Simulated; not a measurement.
# Sc_Zn in ZnS (F-43m), charge −1, part 2 of 2

One charge state (−1) of a substitutional impurity in ZnS (F-43m), run in a cell of 54 host atoms with 1 Zn taken out and 1 Sc put in.

Plane-wave PAW DFT, r2SCAN; relaxation and single points of a defect supercell at fixed charge in a uniform background.

So far: Set-up; Relaxation, r2SCAN.

## Step 3: Levels and charges at this geometry

Level of this step: plane-wave PAW DFT, r2SCAN; single point of a charged defect supercell on the structure relaxed with r2SCAN; PAW set soft_1.

Defect states can disperse in a cell of this size, so the energy is taken again at a 2×2×2 shifted mesh, on the relaxed structure. This run also reports how far each state near the gap is spread.

The sampling is now a 2×2×2 shifted mesh.

qm1.point/input.yaml reads:

```yaml
crystal:
  checkpoint: "../qm1.relax.run"
  host: checkpoint
total_charge: -1
basis:
  ecutwfc: 500
  xc_grid: 2
hamiltonian:
  xc: r2scan
  pseudopotentials: { kind: paw, paw: { folder: soft_1 } }
kpoints:
  mp_grid: { grid: [2, 2, 2], shift: [0.5, 0.5, 0.5] }
scf:
  occupations: { method: fermi_dirac, width: 0.01 }
  max_iter: 80
output:
  forces: true
  eigenvalues: true
  charged_corrections:
    epsilon: 6.09
    static_epsilon: 9.21
    defect_position: [0.666667, 0.333333, 0.666667]
  eigenstates: { localisation: true }
  populations: true
  band_densities: [{ bands: [v1, v1] }, { bands: [c1, c1] }]
  write_density: true
  write_potential: true
  volumetric_format: npy
  elf: true
checkpoint:
  read: "../qm1.relax.run"
  write: "../qm1.point.run"
  compress: false
  write_wavefunctions: false
  write_every: 100000
```

On the command line:

```bash
$ dft run input.yaml --threads 4 --pin off --max-ram 15073MiB --backend cpu --events-out ev --progress --plain --runs-dir out
```

Numbers of over 12 decimals in the logs are rounded to 6 here.

What it wrote:

```text
[...]
crystal.checkpoint: the structure is that of <dir>, a `relax` run, at its step 9: its result, under r2scan at a charge of -1 e; 54 atoms read, 0 with a starting moment; crystal.structure_sha256 for this input is
[...]
Crystal: 54 atoms, lattice volume = 1057.178 Å³
Basis set: ecut = 500 eV, 26813 PW (Γ), exchange–correlation on 180×180×180 points (8 copies of the dense FFT grid, shifted against one another)
Bands: 297, of which v1, the nominal top of the filled ones, is band 243 counted from 1 (242 counted from 0)
Symmetry: 1 space group operations
[...]
k-points: 4 of 8 (time reversal used)
[...]
SCF iter  21: F=-113109.158380 eV  HF=-113109.158380 eV  |F-HF|=1.44e-8  |Δ(HF+E_count)|=   4.23e-9  Δρ=1.22e-6  dr2=3.05e-8  dr2_τ=2.34e-10  ethr=2.06e-11  ⟨swp⟩=22.0  Hψ=11750  notcnv=0
SCF 1 converged in 21 iterations: F = -113109.158380 eV  dr2 = 3.05e-8
[...]
SCF converged after 21 iterations
Free energy (F): -113109.158380 eV
[...]
Internal energy: -113109.150507 eV  (E = F + TS)
E sigma→0 (E₀):  -113109.154443 eV
Entropy (-TS):   -0.007873 eV (-0.146 meV/atom)
Fermi energy:    9.291150 eV
[...]
--- Forces (eV/Å), atoms counted from 1 ---
  atom   1  Zn     0.03778514    -0.00301874     0.05570974
  atom   2  S     -0.03399679    -0.02406565    -0.04956572
  [... 2 atoms left out ...]
  atom   5  Zn     0.09662373     0.00994081     0.24677272
  [... 5 atoms left out ...]
  atom  11  Zn    -0.06591397    -0.04732947    -0.09407637
  [... 10 atoms left out ...]
  atom  22  S     -0.13697847    -0.13625532    -0.13900746
  [... 1 atom left out ...]
  atom  24  S      0.11002301     0.11005437    -0.08232999
  [... 3 atoms left out ...]
  atom  28  S      0.08124155    -0.03096313     0.00317407
  [... 6 atoms left out ...]
  atom  35  Zn     0.00975438     0.09653409     0.24537764
  [... 4 atoms left out ...]
  atom  40  S     -0.03017029     0.07953507     0.00073115
  [... 6 atoms left out ...]
  atom  47  Sc    -0.06311810    -0.06017212     0.43778665
  [... 3 atoms left out ...]
  atom  51  Zn     0.10802606     0.10191884    -0.04340203
  [... 1 atom left out ...]
  atom  53  Zn    -0.04687241    -0.06524959    -0.09363431
  [... 1 atom left out ...]
  max |Σ_I F_I| component: 9.89e-4 eV/Å
--- Charged-cell corrections in eV (Makov–Payne, q = -1.000 e, ε = 6.090 of the electrons, 9.210 with the ions) ---
[...]
E_corr1          = +0.335193  (monopole, q²α_M/2εL)
  F Makov-Payne    = n/a  (the rows are of the electrons' constant alone; dft place-levels tells what screens the charge)
[...]
--- Band table (eV) ---
[...]
[... further k-points left out ...]
--- Löwdin populations: 54 sites ---
  site symbol       q [e]
     0     Zn     10.6874
     1      S      7.1367
  [... 2 atoms left out ...]
     4     Zn     10.6883
  [... 5 atoms left out ...]
    10     Zn     10.6870
  [... 10 atoms left out ...]
    21      S      6.9885
  [... 1 atom left out ...]
    23      S      6.9871
  [... 3 atoms left out ...]
    27      S      6.9935
  [... 6 atoms left out ...]
    34     Zn     10.6883
  [... 4 atoms left out ...]
    39      S      6.9938
  [... 6 atoms left out ...]
    46     Sc     10.3905
  [... 3 atoms left out ...]
    50     Zn     10.6826
  [... 1 atom left out ...]
    52     Zn     10.6870
  [... 1 atom left out ...]
  spilling = 0.011508 (of n_electrons = 486.000000)
--- Band densities, each state counted as filled ---
  window                                       electrons  max residual (eV)  cut levels
  bands: [v1, v1]                               2.000000             7.2e-9           0
  bands: [c1, c1]                               2.000000             2.8e-6           0
```

Wall time 4.2 min (4 threads of Arm Neoverse V2, shared host); peak memory 7.2 GiB.

Under r2SCAN at a 2×2×2 shifted mesh the largest force component on this structure is 0.44 eV/Å, so it isn't at rest in these settings.

From eigenstates.tsv, first k-point; energies on the run's zero. The participation number counts the atoms that a state is spread over, of 54; bands count from 0.

```
spin  band  energy (eV)  occupation  participation  largest share on  share
both   238        5.152        2.00           41.7               S44   0.04
both   239        5.167        2.00           40.0               S16   0.05
both   240        5.543        2.00           40.8               S18   0.04
both   241        5.548        2.00           41.5                S8   0.03
both   242        8.767        2.00           50.3              Sc47   0.04
both   243        9.189        2.00            4.1              Sc47   0.48
both   244        9.326        0.06           13.6              Sc47   0.24
both   245        9.347        0.01            3.2              Sc47   0.55
both   246        9.539        0.00            8.6              Sc47   0.32
both   247        9.632        0.00           12.5              Sc47   0.25
both   248        9.633        0.00           38.4              Sc47   0.09
```

Valence electrons by atom (Löwdin), nearest atoms first, with the excess over far atoms of the same element, which can also hold differences between inequivalent host sites (the log counts sites from 0):

```
atom  distance from the centre (Å)  electrons  excess
Sc47                          0.30     10.390       -
 S28                          2.33      6.993  -0.146
 S40                          2.33      6.994  -0.146
 S22                          2.58      6.989  -0.151
 S24                          2.59      6.987  -0.152
Zn35                          3.79     10.688   0.000
 Zn5                          3.79     10.688   0.000
Zn53                          3.82     10.687  -0.001
```

ELF in the ac plane at fractional y = 0.333, through the centre, with atoms of Zn and Sc within 0.45 Å of it. It is the smooth field of the valence electrons, not physical close to the nuclei.

Values, 13 rows by 16 columns, each cell a mean:
```
0.05 0.18 0.69 0.73 0.35 0.07 0.12 0.55 0.76 0.55 0.13 0.07 0.30 0.76 0.65 0.22
0.25 0.16 0.62 0.80 0.78 0.38 0.15 0.40 0.77 0.81 0.52 0.16 0.27 0.75 0.81 0.71
0.30 0.05 0.17 0.49 0.55 0.39 0.11 0.08 0.21 0.36 0.34 0.11 0.05 0.30 0.57 0.57
0.11 0.12 0.14 0.16 0.09 0.09 0.14 0.12 0.09 0.56 0.50 0.22 0.12 0.18 0.15 0.08
0.02 0.16 0.59 0.57 0.19 0.02 0.11 0.44 0.50 0.37 0.50 0.51 0.36 0.72 0.48 0.10
0.19 0.18 0.69 0.80 0.71 0.27 0.15 0.55 0.80 0.72 0.33 0.17 0.35 0.84 0.80 0.59
0.37 0.09 0.32 0.69 0.75 0.49 0.10 0.26 0.66 0.75 0.57 0.13 0.13 0.54 0.74 0.72
0.17 0.09 0.07 0.17 0.17 0.16 0.11 0.06 0.16 0.21 0.17 0.14 0.07 0.11 0.19 0.17
0.03 0.17 0.47 0.39 0.11 0.01 0.11 0.37 0.45 0.19 0.02 0.07 0.26 0.49 0.29 0.05
0.11 0.18 0.71 0.79 0.57 0.15 0.13 0.53 0.81 0.68 0.23 0.10 0.30 0.80 0.77 0.41
0.32 0.12 0.49 0.78 0.80 0.47 0.12 0.31 0.73 0.80 0.62 0.18 0.18 0.64 0.80 0.76
0.23 0.06 0.09 0.28 0.33 0.27 0.08 0.05 0.22 0.33 0.29 0.16 0.04 0.15 0.33 0.35
0.07 0.16 0.29 0.22 0.07 0.04 0.14 0.35 0.35 0.15 0.02 0.09 0.19 0.28 0.18 0.04
```
Columns run along a (11.4 Å), rows up along c (11.4 Å). Atoms in or near the plane, at fractional coordinates: Zn at (0.00, 0.00), Zn at (0.00, 0.33), Zn at (0.00, 0.66), Zn at (0.32, 0.00), Zn at (0.33, 0.33), Zn at (0.33, 0.67), Zn at (0.67, 0.00), Zn at (0.67, 0.33), Sc at (0.65, 0.69).

Electrostatic potential energy in the ac plane at fractional y = 0.333, through the centre, with atoms of Zn and Sc within 0.45 Å of it. With pseudopotentials it is smooth inside the atoms' cores, unlike the true potential.

Values in eV, 13 rows by 16 columns, each cell a mean:
```
-40 -10   5   1  -6 -36 -18   5   1   2 -22 -34  -1   3   2 -15
  5   6   6  -7  -1   6   6   8   3   3   8   6   7   2  -9   3
  9  10  10   7   4   8  10   9   6   1   5   9  10   9   5   5
-17   7  10   4 -27 -27   3   9   2 -25 -31  -2   9  10   1 -30
-51 -11   7   5 -18 -50 -21   7   6 -10 -38 -20   5   7   4 -30
 -5   1   4  -8   1  -1  -1   6  -1   3   2   0   6   0  -9   2
  9  10   9   4   3   8  10  10   5   3   8   9  10   8   1   4
 -2   9  10   6 -11  -9   7  10   9  -2 -10   5  10  10   3 -14
-49  -5   8   6 -26 -54 -18   8   8  -9 -52 -35   4   8   2 -41
-22  -6   4  -4   1 -17 -13   5  -2   0 -12 -25   0   1  -3  -2
  9   9   8  -1   1   8   9   9   3  -2   7   8   8   6  -4   3
  6  10  10   6  -2   3  10  10   9   2  -2   7  10   9   5  -1
-35   3   9   5 -35 -45  -5   9   8 -11 -49 -26   6   9  -1 -43
```
Columns run along a (11.4 Å; values clipped at the 3rd and 97th percentile), rows up along c (11.4 Å). Atoms in or near the plane, at fractional coordinates: Zn at (0.00, 0.00), Zn at (0.00, 0.33), Zn at (0.00, 0.66), Zn at (0.32, 0.00), Zn at (0.33, 0.33), Zn at (0.33, 0.67), Zn at (0.67, 0.00), Zn at (0.67, 0.33), Sc at (0.65, 0.69).

Valence density in the ac plane at fractional y = 0.333, through the centre, with atoms of Zn and Sc within 0.45 Å of it. It is the smooth field of the valence electrons, not physical close to the nuclei.

Values in e/Å³, 13 rows by 16 columns, each cell a mean:
```
 7  1  0  1  1  6  1  0  1  0  3  4  0  0  0  2
 0  0  0  1  1  0  0  0  0  1  0  0  0  0  1  0
 0  0  0  0  0  0  0  0  0  0  0  0  0  0  0  0
 2  0  0  0  2  5  0  0  0  2  4  0  0  0  0  3
14  1  0  0  2 15  2  0  0  1  5  2  0  0  0  5
 1  0  0  1  1  0  0  0  1  0  0  0  0  1  1  0
 0  0  0  0  0  0  0  0  0  0  0  0  0  0  1  0
 0  0  0  0  1  1  0  0  0  0  1  0  0  0  0  1
14  1  0  0  3 18  2  0  0  1 15  7  0  0  0  8
 2  1  0  1  1  2  1  0  1  1  1  2  0  1  1  1
 0  0  0  1  1  0  0  0  0  1  0  0  0  0  1  0
 0  0  0  0  0  0  0  0  0  0  0  0  0  0  0  0
 9  0  0  0  4 13  1  0  0  1 13  5  0  0  0  8
```
Columns run along a (11.4 Å), rows up along c (11.4 Å). Atoms in or near the plane, at fractional coordinates: Zn at (0.00, 0.00), Zn at (0.00, 0.33), Zn at (0.00, 0.66), Zn at (0.32, 0.00), Zn at (0.33, 0.33), Zn at (0.33, 0.67), Zn at (0.67, 0.00), Zn at (0.67, 0.33), Sc at (0.65, 0.69).

From the caveats of place-levels on the r2SCAN run of this state at a 2×2×2 shifted mesh, each cut to its opening words:

- charge −1: it parts from the run at its places by a charge that spreads by about 3.2 Å along one vector (1.6 Å or more is wide), by its potential at epsilon 6.09, taken [...]
- charge −1: its alignment with the host at atomic sites is doubtful: the mean over the far sites moves by +0.0629 eV from their farther parts to their nearer, more than [...]
- charge −1: the host's ions (past the first shell or, of a walk that freed a part, those that it held) aren't shown at rest: they stand up to 0.083 Å off their sites, 1.26 [...]

## Step 4: Outcome

* charge: −1
* total moment: none, the run has no spin polarisation
* energy over the lowest state of this charge, uncorrected: 0.11 eV
* energy gained in the first finished relaxation of this state as set up: 0.82 eV, from the randomly displaced start
* largest displacement from the ideal sites: 0.29 Å
* neighbours of Sc47: S 2.42, S 2.43, S 2.52, S 2.52, Zn 3.67, Zn 3.67, Zn 3.67, Zn 3.67 Å
* move of Sc47 off its site: 0.29 Å
* states at the filling edge: filled in part

In words: At charge −1 the cell relaxes by 0.82 eV from its start (a figure that depends in part on that start) in its first finished relaxation; after the last one (r2SCAN) atoms stand up to 0.29 Å from the ideal sites. place-levels (r2SCAN) holds charge −1 at 2 μB (lowest) and 0 μB (0.08 eV over the lowest), and puts (0/−1) at 2.70 eV (with band filling) above the valence top, with a gap of 2.70 eV. Another run of this charge, with another spin or start, lies 0.11 eV lower under r2SCAN at a 2×2×2 shifted mesh, a margin that sampling or further relaxation can turn. The energy fell by 0.817 eV from the randomly displaced start; against the sites as typed, Sc47 ends farthest off, by 0.29 Å, once the mean shift is taken out. Under r2SCAN at a 2×2×2 shifted mesh, some levels at the filling edge are filled in part, under a smearing of 0.01 eV. What this leaves open: r2SCAN makes the gap too small and tends to spread out bound carriers; force components of up to 0.44 eV/Å remain in a run at the final settings.

[Logs are printed without paths, hosts, clocks, repeated set-up lines and the standing remarks that a program may print on its own settings, such as how far it seeks lower states.]

[Hosts, paths, dates, database ids (printed as entryN), source tags and the programs' standing remarks are cut or masked in the printed files.]

[A defect's name tells the site on which it was built; relaxed atoms can leave that site.]

[For some hosts the program warned that the k-mesh of the response run may be too coarse for force constants and the static dielectric constant; such warnings are not shown here.]
